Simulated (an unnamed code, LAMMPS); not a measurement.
**What do other settings change for amorphous polycarbonate of ethylene (as short chains C26O24H38) at 300 K (176 atoms)?**

Density of this cell: 1.43 g/cm³. The cell holds 176 atoms: 52 C, 48 O and 76 H. Its edges and angles: a = 11.946 Å, b = 11.946 Å, c = 11.946 Å, α = 90.0°, β = 90.0°, γ = 90.0°. 2 polycarbonate of ethylene chains of 8 units with methyl end groups placed at random, at 1.43 g/cm³; overlaps pushed apart, then 20 ps at 800 K with MMFF94 bonds, angles, torsions, charges and radii (Halgren, J. Comput. Chem. 17, 490 (1996)) in harmonic and 12-6 forms. Snapshot after 30 ps at 300 K and fixed volume.

Geometry: as in the input.

Reference run: Kohn-Sham DFT, PBE+D3(BJ), PAW (set soft_2), plane waves (unnamed code), cutoff 420 eV, Γ point, gaussian smearing of 0.05 eV.

- r.m.s. force component: 0.9773 eV/Å
- pressure: 1.94 GPa
- gap (highest filled to lowest empty level): 5.259 eV
- SCF cycles: 11
- time: 12 s on 8 threads of Intel Xeon Platinum 8488C (Sapphire Rapids), shared host

**Question.** The same geometry is run again with each of these changes. How far do the results move, and how long does each run take?
- support functions high
- cutoff 250 eV
- cutoff 200 eV
- JTH PAW set (1380 eV)
- support functions medium
- spin polarised
- scf.algorithm = "density_mixing" and scf.n_extra_bands = 2

Each row is set against the plane-wave reference (Kohn-Sham DFT, PBE+D3(BJ), PAW (set soft_2), plane waves; r.m.s. force component 0.977 eV/Å). Energies are set beside the reference only for runs with its functional, potentials and electron count. The program adds a Pulay correction for the finite basis to its stress, so pressure follows the cutoff otherwise than in a code without one. Times are for 8 threads of Intel Xeon Platinum 8488C (Sapphire Rapids), shared host. The reference's time includes ELF and grids, which some other runs skip.

```tsv
run	Δ force, r.m.s. (meV/Å)	share of r.m.s. force (%)	Δ energy (meV/atom)	Δ pressure (GPa)	Δ gap (eV)	cycles	time	host memory (GiB)
reference	-	-	-	-	-	11	12 s	2.5
support functions high	5.89	0.603	-4.83	-0.0393	-1.0e-4	19	4.2 min	11
cutoff 250 eV	368	37.7	697	2.96	0.012	11	6.3 s	1.5
cutoff 200 eV	930	95.1	2350	1.78	-0.0273	11	5.2 s	1.2
JTH PAW set (1380 eV)	32.6	3.34	-	-0.0545	-0.0259	13	97 s	12
support functions medium	6.1	0.624	-4.77	-0.0367	-8.0e-4	14	82 s	4.0
spin polarised §	0.015	0.0015	0	0	0	13	12 s	2.8
scf.algorithm = "density_mixing" and scf.n_extra_bands = 2	0.009	9.0e-4	0	0	0	12	8.2 s	2.0
```

§ No starting moments were typed, so this run doesn't test for magnetism.

The change to JTH PAW set (1380 eV) moves the forces by 33 meV/Å r.m.s. (3.3 %). Left aside here: spin polarised (0.015 meV/Å). Among numerical settings the force difference runs from 0.009 meV/Å (scf.algorithm = "density_mixing" and scf.n_extra_bands = 2) to 930 meV/Å (cutoff 200 eV). At 176 atoms the fastest of the runs at a preset level, support functions medium, takes roughly 6.9 times the time of plane waves (whose run also made extra analyses, so the like-for-like ratio is larger), in 14 SCF cycles against 11. In energy the support functions at preset levels lie below plane waves at 420 eV. Their grid holds more waves than that cutoff, so part of the difference is likely the reference's own basis error. 

[Logs are printed without paths, hosts, clocks, repeated set-up lines and the standing remarks that a program may print on its own settings, such as how far it seeks lower states.]

[Hosts, paths, dates, database ids (printed as entryN), source tags and the programs' standing remarks are cut or masked in the printed files.]

[The MMFF94 radii named for the starting cell were scaled by 0.96; in molecules described by MMFF94, hydrogen bound to N, O or S took a small fixed 12-6 site in their place.]
